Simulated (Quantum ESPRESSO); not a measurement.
# The (100) face of fcc Al (8-atom slab): surface electronic structure

Aim: the bands that angle-resolved photoemission would see on the (100) face of fcc Al (8-atom slab), and the vacuum level.

What experiments report for this system:
- Work function, clean Al(100): 4.41 eV (quoted literature experimental value). Quoted in “Microstructure, Corrosion and Mechanical Properties of TiC Particles/Al-5Mg Composite Fillers for Tungsten Arc Welding of 5083 Aluminum Alloy”, 2019, pmc:6766326.
- Band energy, surface-state band bottom at Gamma-bar, energy below Fermi level: 2.76 eV (angle-resolved UPS (He I); sputtered and annealed clean single-crystal surface; Band bottom from a parabolic fit to the photoemission dispersion; Table II credits the experimental values to ref. 10). Quoted in “Theoretical analysis of the electronic structure of the stable and metastable c(2x2) phases of Na on Al(001): Comparison with angle-resolved ultra-violet photoemission spectra”, 1998, arxiv:cond-mat/9808012.

Method: DFT, PBEsol, plane waves, ultrasoft GBRV pseudopotentials, scalar-relativistic, in Quantum ESPRESSO 7.5.

### 1. Set-up

The cell holds 8 atoms: 8 Al. Its edges and angles: a = 2.864 Å, b = 4.050 Å, c = 30.174 Å, α = 90.0°, β = 90.0°, γ = 135.0°. It derives from Al. How the cell was made: stoichiometric; both faces alike. Regions: L1, 1 atom (1 Al); L2, 1 atom (1 Al); L3, 1 atom (1 Al); mid, 2 atoms (2 Al); rest, 3 atoms (3 Al). Vacuum lies along c.

Coordinates:

```cif
data_structure
_symmetry_space_group_name_H-M 'P 1'
_symmetry_Int_Tables_number 1
_cell_length_a 2.8635
_cell_length_b 4.0496
_cell_length_c 30.1736
_cell_angle_alpha 90.000
_cell_angle_beta 90.000
_cell_angle_gamma 135.000
_cell_volume 247.41
loop_
_atom_site_label
_atom_site_type_symbol
_atom_site_fract_x
_atom_site_fract_y
_atom_site_fract_z
_atom_site_occupancy
Al1 Al 0.00000 0.00000 0.73487 1
Al2 Al 0.00000 0.50000 0.66776 1
Al3 Al 0.00000 0.00000 0.60066 1
Al4 Al 0.00000 0.50000 0.53355 1
Al5 Al 0.00000 0.00000 0.46645 1
Al6 Al 0.00000 0.50000 0.39934 1
Al7 Al 0.00000 0.00000 0.33224 1
Al8 Al 0.00000 0.50000 0.26513 1
```

### 2. Relaxation

The cut or typed positions aren't at rest, and spectra shift with geometry, so the relaxation comes first. 2 atoms are held to stand for the bulk.

relax.in

```
&control
  calculation = 'relax'
  prefix = 'pes'
  outdir = './tmp'
  pseudo_dir = './pp'
  tprnfor = .true.
  nstep = 45
  forc_conv_thr = 0.00117
/
&system
  ibrav = 0
  nat = 8
  ntyp = 1
  ecutwfc = 40.0
  ecutrho = 200.0
  occupations = 'smearing'
  nbnd = 20
  smearing = 'fd'
  degauss = 0.00367
/
&electrons
  conv_thr = 4.8e-08
  mixing_beta = 0.3
  electron_maxstep = 120
  mixing_mode = 'local-TF'
/
&ions
/
ATOMIC_SPECIES
Al 26.9815 al_pbesol_v1.uspp.F.UPF
CELL_PARAMETERS angstrom
 2.863506692 0.000000000 0.000000000
 -2.863506692 2.863506692 0.000000000
 0.000000000 0.000000000 30.173635000
ATOMIC_POSITIONS crystal
Al 1.000000000 1.000000000 0.734867874
Al 1.000000000 0.500000000 0.667762767
Al 1.000000000 1.000000000 0.600657660
Al 1.000000000 0.500000000 0.533552553 0 0 0
Al 1.000000000 1.000000000 0.466447447 0 0 0
Al 1.000000000 0.500000000 0.399342340
Al 1.000000000 1.000000000 0.332237233
Al 1.000000000 0.500000000 0.265132126
K_POINTS automatic
14 14 1 0 0 0
```

Command:

```console
$ OMP_NUM_THREADS=1 mpirun -n 4 pw.x -nk 4 -in relax.in > relax.out
```

The program printed:

```text
Program PWSCF v.7.5 starts

     This program is part of the open-source Quantum ESPRESSO suite
     for quantum simulation of materials; please cite
         "P. Giannozzi et al., J. Phys.:Condens. Matter 21 395502 (2009);
         "P. Giannozzi et al., J. Phys.:Condens. Matter 29 465901 (2017);
         "P. Giannozzi et al., J. Chem. Phys. 152 154105 (2020);
          URL
     in publications or presentations arising from this work. More details at

     Parallel version (MPI & OpenMP), running on       4 processor cores
     Number of MPI processes:                 4
     Threads/MPI process:                     1

     MPI processes distributed on     1 nodes
     50800 MiB available memory on the printing compute node when the environment starts

     Current dimensions of program PWSCF are:
     Max number of different atomic species (ntypx) = 10
     Max number of k-points (npk) =  40000
     Max angular momentum in pseudopotentials (lmaxx) =  4
     Message from routine setup:
     using ibrav=0 with symmetry is DISCOURAGED, use correct ibrav instead

     K-points division:     npool     =       4
     Subspace diagonalization in iterative solution of the eigenvalue problem:
     a serial algorithm will be used

     G-vector sticks info
     --------------------
     sticks:   dense  smooth     PW     G-vecs:    dense   smooth      PW
     Sum         473     373    121                79761    57113   10289

     Using Slab Decomposition

     bravais-lattice index     =            0
     lattice parameter (alat)  =       5.4112  a.u.
     unit-cell volume          =    1669.6315 (a.u.)^3
     number of atoms/cell      =            8
     number of atomic types    =            1
     number of electrons       =        24.00
     number of Kohn-Sham states=           20
     kinetic-energy cutoff     =      40.0000  Ry
     charge density cutoff     =     200.0000  Ry
     scf convergence threshold =      4.8E-08
     mixing beta               =       0.3000
     number of iterations used =            8  local-TF  mixing
     energy convergence thresh.=      1.0E-04
     force convergence thresh. =      1.2E-03
     Exchange-correlation= SLA  PW   PSX  PSC
                           (   1   4  10   8   0   0   0)
     nstep                     =           45

     celldm(1)=   5.411243  celldm(2)=   0.000000  celldm(3)=   0.000000
     celldm(4)=   0.000000  celldm(5)=   0.000000  celldm(6)=   0.000000

     crystal axes: (cart. coord. in units of alat)
               a(1) = (   1.000000   0.000000   0.000000 )
               a(2) = (  -1.000000   1.000000   0.000000 )
               a(3) = (   0.000000   0.000000  10.537302 )

     reciprocal axes: (cart. coord. in units 2 pi/alat)
               b(1) = (  1.000000  1.000000 -0.000000 )
               b(2) = (  0.000000  1.000000  0.000000 )
               b(3) = (  0.000000 -0.000000  0.094901 )

     PseudoPot. # 1 for Al read from file:
     ./pp/al_pbesol_v1.uspp.F.UPF
     Pseudo is Ultrasoft + core correction, Zval =  3.0
     Generated by new atomic code, or converted to UPF format
     Using radial grid of  893 points,  3 beta functions with:
                l(1) =   0
                l(2) =   1
                l(3) =   2
     Q(r) pseudized with  8 coefficients,  rinner =    0.900   0.900   0.900
                                                       0.900   0.900

     atomic species   valence    mass     pseudopotential
     Al                3.00    26.98150     Al( 1.00)

     16 Sym. Ops., with inversion, found ( 8 have fractional translation)

   Cartesian axes

     site n.     atom                  positions (alat units)
         1        Al     tau(   1) = (   0.0000000   1.0000000   7.7435248  )
         2        Al     tau(   2) = (   0.5000000   0.5000000   7.0364180  )
         3        Al     tau(   3) = (   0.0000000   1.0000000   6.3293112  )
         4        Al     tau(   4) = (   0.5000000   0.5000000   5.6222044  )
         5        Al     tau(   5) = (   0.0000000   1.0000000   4.9150976  )
         6        Al     tau(   6) = (   0.5000000   0.5000000   4.2079909  )
         7        Al     tau(   7) = (   0.0000000   1.0000000   3.5008841  )
         8        Al     tau(   8) = (   0.5000000   0.5000000   2.7937773  )

     number of k points=    36  Fermi-Dirac smearing, width (Ry)=  0.0037
                       cart. coord. in units 2pi/alat
        k(    1) = (   0.0000000   0.0000000   0.0000000), wk =   0.0102041
        k(    2) = (   0.0000000   0.0714286   0.0000000), wk =   0.0408163
        k(    3) = (   0.0000000   0.1428571   0.0000000), wk =   0.0408163
        k(    4) = (   0.0000000   0.2142857   0.0000000), wk =   0.0408163
        k(    5) = (   0.0000000   0.2857143   0.0000000), wk =   0.0408163
        k(    6) = (   0.0000000   0.3571429   0.0000000), wk =   0.0408163
        k(    7) = (   0.0000000   0.4285714   0.0000000), wk =   0.0408163
        k(    8) = (   0.0000000  -0.5000000   0.0000000), wk =   0.0204082
        k(    9) = (   0.0714286   0.0714286   0.0000000), wk =   0.0408163
        k(   10) = (   0.0714286   0.1428571   0.0000000), wk =   0.0816327
        k(   11) = (   0.0714286   0.2142857   0.0000000), wk =   0.0816327
        k(   12) = (   0.0714286   0.2857143   0.0000000), wk =   0.0816327
        k(   13) = (   0.0714286   0.3571429   0.0000000), wk =   0.0816327
        k(   14) = (   0.0714286   0.4285714   0.0000000), wk =   0.0816327
        k(   15) = (   0.0714286   0.5000000   0.0000000), wk =   0.0408163
        k(   16) = (   0.1428571   0.1428571   0.0000000), wk =   0.0408163
[...]
k(   29) = (   0.2857143   0.4285714   0.0000000), wk =   0.0816327
        k(   30) = (   0.2857143   0.5000000   0.0000000), wk =   0.0408163
        k(   31) = (   0.3571429   0.3571429   0.0000000), wk =   0.0408163
        k(   32) = (   0.3571429   0.4285714   0.0000000), wk =   0.0816327
        k(   33) = (   0.3571429   0.5000000   0.0000000), wk =   0.0408163
        k(   34) = (   0.4285714   0.4285714   0.0000000), wk =   0.0408163
        k(   35) = (   0.4285714   0.5000000   0.0000000), wk =   0.0408163
        k(   36) = (  -0.5000000  -0.5000000   0.0000000), wk =   0.0102041

     Dense  grid:    79761 G-vectors     FFT dimensions: (  25,  36, 270)

     Smooth grid:    57113 G-vectors     FFT dimensions: (  24,  32, 240)

     Estimated max dynamical RAM per process >     113.87 MB

     Estimated total dynamical RAM >     397.08 MB

     Initial potential from superposition of free atoms

[...]
Al               1.0000000000        1.0000000000        0.4664474470    0   0   0
[...]
Al               1.0000000000        1.0000000000        0.3328761649
Al               1.0000000000        0.5000000000        0.2654704493

     XML data file
     NEW-OLD atomic charge density approx. for the potential

[...]
per-process dynamical memory:    88.2 Mb

     Self-consistent Calculation

[...]
es
[... cut ...]
.2356  -1.1460  -0.0439   0.2445   1.2189   1.9558   2.7511   2.9806
[...]
k = 0.0000-0.5000 0.0000 (  7130 PWs)   bands (ev):

[...]
k =-0.5000-0.5000 0.0000 (  7048 PWs)   bands (ev):

[...]
the Fermi energy is     2.2014 ev

!    total energy              =     -53.23180767 Ry
[...]
smearing contrib. (-TS)   =      -0.00193219 Ry
     internal energy E=F+TS    =     -53.22987548 Ry

     The total energy is F=E-TS. E is the sum of the following terms:
     one-electron contribution =    -484.96822125 Ry
     hartree contribution      =     249.53342819 Ry
     xc contribution           =     -33.77215428 Ry
     ewald contribution        =     215.97707186 Ry

     convergence has been achieved in  10 iterations

[...]
Forces acting on atoms (cartesian axes, Ry/au):

     atom    1 type  1   force =     0.00000000    0.00000000   -0.00213768
     atom    2 type  1   force =     0.00000000    0.00000000   -0.00076184
     atom    3 type  1   force =     0.00000000    0.00000000    0.00066428
     atom    4 type  1   force =     0.00000000    0.00000000   -0.00587604
     atom    5 type  1   force =     0.00000000    0.00000000    0.00587604
     atom    6 type  1   force =     0.00000000    0.00000000   -0.00066428
     atom    7 type  1   force =     0.00000000    0.00000000    0.00076184
     atom    8 type  1   force =     0.00000000    0.00000000    0.00213768

     Total force =     0.003344     Total SCF correction =     0.000020
     Energy error            =      8.6E-05 Ry
     Gradient error          =      2.1E-03 Ry/Bohr

     number of scf cycles    =   8
     number of bfgs steps    =   7

     energy             old  =     -53.2317211920 Ry
     energy             new  =     -53.2318076726 Ry

     CASE: energy            _new < energy            _old

     new trust radius        =       0.0271243466 bohr
     new conv_thr            =       0.0000000005 Ry

ATOMIC_POSITIONS (crystal)
Al               1.0000000000        1.0000000000        0.7339595738
Al               1.0000000000        0.5000000000        0.6662878030
Al               1.0000000000        1.0000000000        0.5992218153
Al               1.0000000000        0.5000000000        0.5335525530    0   0   0
Al               1.0000000000        1.0000000000        0.4664474470    0   0   0
Al               1.0000000000        0.5000000000        0.4007781847
Al               1.0000000000        1.0000000000        0.3337121970
Al               1.0000000000        0.5000000000        0.2660404262

     XML data file
     NEW-OLD atomic charge density approx. for the potential

[...]
per-process dynamical memory:    88.2 Mb

     Self-consistent Calculation

[...]
total energy              =     -53.23186086 Ry
     estimated scf accuracy    <       0.00000147 Ry

     iteration #  4     ecut=    40.00 Ry     beta= 0.30
     Davidson diagonalization with overlap
     ethr =  6.11E-09,  avg # of iterations =  2.3

     negative rho (up, down):  2.210E-04 0.000E+00

     total cpu time spent up to now is      241.8 secs

     total energy              =     -53.23186103 Ry
     estimated scf accuracy    <       0.00000053 Ry

     iteration #  5     ecut=    40.00 Ry     beta= 0.30
     Davidson diagonalization with overlap
     ethr =  2.20E-09,  avg # of iterations =  1.6

     negative rho (up, down):  2.208E-04 0.000E+00

     total cpu time spent up to now is      244.7 secs

     total energy              =     -53.23186107 Ry
     estimated scf accuracy    <       0.00000009 Ry

     iteration #  6     ecut=    40.00 Ry     beta= 0.30
     Davidson diagonalization with overlap
     ethr =  3.56E-10,  avg # of iterations =  2.0

     negative rho (up, down):  2.212E-04 0.000E+00

     total cpu time spent up to now is      247.9 secs

     total energy              =     -53.23186107 Ry
     estimated scf accuracy    <       0.00000011 Ry

     iteration #  7     ecut=    40.00 Ry     beta= 0.30
     Davidson diagonalization with overlap
     ethr =  3.56E-10,  avg # of iterations =  1.1

     negative rho (up, down):  2.224E-04 0.000E+00

     total cpu time spent up to now is      250.8 secs

     total energy              =     -53.23186108 Ry
     estimated scf accuracy    <       0.00000001 Ry

     iteration #  8     ecut=    40.00 Ry     beta= 0.30
     Davidson diagonalization with overlap
     ethr =  5.46E-11,  avg # of iterations =  1.3

     negative rho (up, down):  2.245E-04 0.000E+00

     total cpu time spent up to now is      253.8 secs

     total energy              =     -53.23186108 Ry
     estimated scf accuracy    <       0.00000003 Ry

     iteration #  9     ecut=    40.00 Ry     beta= 0.30
     Davidson diagonalization with overlap
     ethr =  5.46E-11,  avg # of iterations =  1.2

     negative rho (up, down):  2.252E-04 0.000E+00

     total cpu time spent up to now is      256.6 secs

     total energy              =     -53.23186108 Ry
     estimated scf accuracy    <          8.8E-10 Ry

     iteration # 10     ecut=    40.00 Ry     beta= 0.30
     Davidson diagonalization with overlap
     ethr =  3.66E-12,  avg # of iterations =  1.9

     negative rho (up, down):  2.269E-04 0.000E+00

     total cpu time spent up to now is      259.7 secs

     total energy              =     -53.23186108 Ry
     estimated scf accuracy    <          1.2E-09 Ry

     iteration # 11     ecut=    40.00 Ry     beta= 0.30
     Davidson diagonalization with overlap
     ethr =  3.66E-12,  avg # of iterations =  1.2

     negative rho (up, down):  2.274E-04 0.000E+00

     total cpu time spent up to now is      261.9 secs

     End of self-consistent calculation

[...]
k = 0.0000-0.5000 0.0000 (  7130 PWs)   bands (ev):

[...]
k = 0.1429 0.1429 0.0000 (  7169 PWs)   bands (ev):

[...]
5.5722   5.9490   6.4131   6.4900

          k = 0.1429 0.2143 0.0000 (  7181 PWs)   bands (ev):

[...]
5.0817   5.5976   5.9573   6.2858

          k = 0.1429 0.2857 0.0000 (  7165 PWs)   bands (ev):

[...]
5.5623   5.6333   6.0660   6.1324

          k = 0.1429 0.3571 0.0000 (  7124 PWs)   bands (ev):

[...]
4.9196   6.1287   6.2924   6.4717

          k = 0.1429 0.4286 0.0000 (  7116 PWs)   bands (ev):

    -5.1757  -4.7661  -4.1013  -3.2838  -2.6829  -2.3096  -2.1220  -1.6196
    -0.8866  -0.8091   0.3025   0.5935   1.5558   2.3043   3.0853   3.3252
     4.8513   5.5736   6.0668   7.1995

          k = 0.1429 0.5000 0.0000 (  7100 PWs)   bands (ev):

    -4.0121  -4.0121  -3.6060  -3.6060  -2.9486  -2.9486  -2.1223  -2.1223
    -1.0069  -1.0069   0.2442   0.2442   1.7278   1.7278   3.4376   3.4376
     4.5768   4.5768   6.9302   6.9303

          k = 0.2143 0.2143 0.0000 (  7176 PWs)   bands (ev):

    -7.1673  -6.7532  -6.0807  -5.2508  -4.1119  -2.8341  -1.3264   0.4221
     1.4651   2.0898   2.4799   3.1146   3.3483   3.8828   3.8972   4.1620
     4.5829   4.9672   5.3352   5.7884

          k = 0.2143 0.2857 0.0000 (  7152 PWs)   bands (ev):

    -6.5309  -6.1181  -5.4480  -4.6213  -3.4866  -2.2141  -0.7142   0.7510
     1.0730   1.1945   1.8360   2.0528   2.6251   3.5460   3.7125   3.9998
     4.5858   4.7284   4.9220   5.4338

          k = 0.2143 0.3571 0.0000 (  713
```

It took 6.5 min on 4 MPI ranks of Arm Neoverse V1, shared host; 26 min of CPU time.

The steps of the relaxation:

| step | energy less that of the first step (eV) | largest force (eV/Å) |
| --- | --- | --- |
| 1 | 0.0000 | 0.0729 |
| 2 | -0.0003 | 0.0762 |
| 3 | -0.0006 | 0.0798 |
| 4 | -0.0011 | 0.0853 |
| 5 | -0.0018 | 0.0934 |
| 6 | -0.0027 | 0.1056 |
| 7 | -0.0038 | 0.1241 |
| 8 | -0.0050 | 0.1511 |
| 9 | -0.0057 | 0.1847 |
| 10 | -0.0060 | 0.1906 |
| 11 | -0.0064 | 0.1937 |
| 12 | -0.0070 | 0.1954 |
| 13 | -0.0078 | 0.1946 |
| 14 | -0.0085 | 0.1899 |

The atoms that moved most (Å):

| atom | dx | dy | dz | length |
| --- | --- | --- | --- | --- |
| Al2 | 0.000 | 0.000 | -0.069 | 0.069 |
| Al7 | 0.000 | 0.000 | 0.069 | 0.069 |
| Al1 | 0.000 | 0.000 | -0.066 | 0.066 |
| Al8 | 0.000 | 0.000 | 0.066 | 0.066 |
| Al6 | 0.000 | 0.000 | 0.048 | 0.048 |
| Al3 | 0.000 | 0.000 | -0.048 | 0.048 |

This step gave:

```yaml
free_energy: -724.2591 eV
fermi_energy: 2.185 eV
```

The relaxation ends 1.1 meV an atom lower, with a reported largest force of 0.19 eV/Å.

(Continued in part 2 of 5.)

[Logs are printed without paths, hosts, clocks, repeated set-up lines and the standing remarks that a program may print on its own settings, such as how far it seeks lower states.]

[Hosts, paths, dates, database ids (printed as entryN), source tags and the programs' standing remarks are cut or masked in the printed files.]

[Maps of the electrostatic potential energy from the unnamed code leave out the sawtooth potential of an applied field or a dipole correction, so their vacuum need not be flat; work functions include it.]
